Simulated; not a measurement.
Entries from a set of simulations; values are calculated unless marked as measured.

```xyz
4
Lattice="-1.737 1.737 5.876 1.737 -1.737 5.876 1.737 1.737 -5.876" Properties=species:S:1:pos:R:3 pbc="T T T" subject="Which settings matter for the resistivity of NbAs (I4_1md)" method="DFT PBE, scalar-relativistic, plane waves, PAW" program="unnamed code" settings_of_one_run="cutoff 420 eV, 10×10×10 k-mesh, Methfessel-Paxton occupations, smearing width 0.2 eV, 12×12×12 scattering mesh, electron occupations off, 2×2×2 q-mesh" cost="15 runs, 39 min in all on 8 threads of Arm Neoverse V2, shared host (the runs of this entry)" notes="The program’s warnings: phonon interpolation lacks quadrupole term. The resistivity is not converged: the component that moves most changes by 16 % between the two finest meshes at 300 K. In the run quoted no mode is imaginary at the wavevectors of the 2×2×2 mesh; wavevectors off that mesh are interpolated. Only scattering by harmonic phonons counts; impurities, grain boundaries and thermal expansion are left out." run="PBE, q 2×2×2, k 10×10×10, scattering 12×12×12 (k mesh 10×10×10)" coupling_constant_lambda="0.06" log_mean_phonon_energy_omega_log="22.3 meV" states_at_the_fermi_level="0.225 states/eV/spin/cell" resistivity_at_300_k="66.9, 66.9, 37.3 μΩ cm (xx, yy, zz)" drude_plasma_energy="1.02, 1.02, 1.39 eV (xx, yy, zz)" resistivity_times_mean_free_path="141, 141, 81.1 × 10⁻¹⁶ Ω m² (xx, yy, zz)" change_between_its_two_finest_scattering_meshes="λ 57 %, resistivity at 300 K 16 %" time_of_that_run="9 min"
Nb    0.000    0.000   -0.013
Nb    0.000    1.737    2.925
As    0.000    0.000    4.902
As    1.737    0.000    1.964
```

[Logs are printed without paths, hosts, clocks, repeated set-up lines and the standing remarks that a program may print on its own settings, such as how far it seeks lower states.]

[Hosts, paths, dates, database ids (printed as entryN), source tags and the programs' standing remarks are cut or masked in the printed files.]
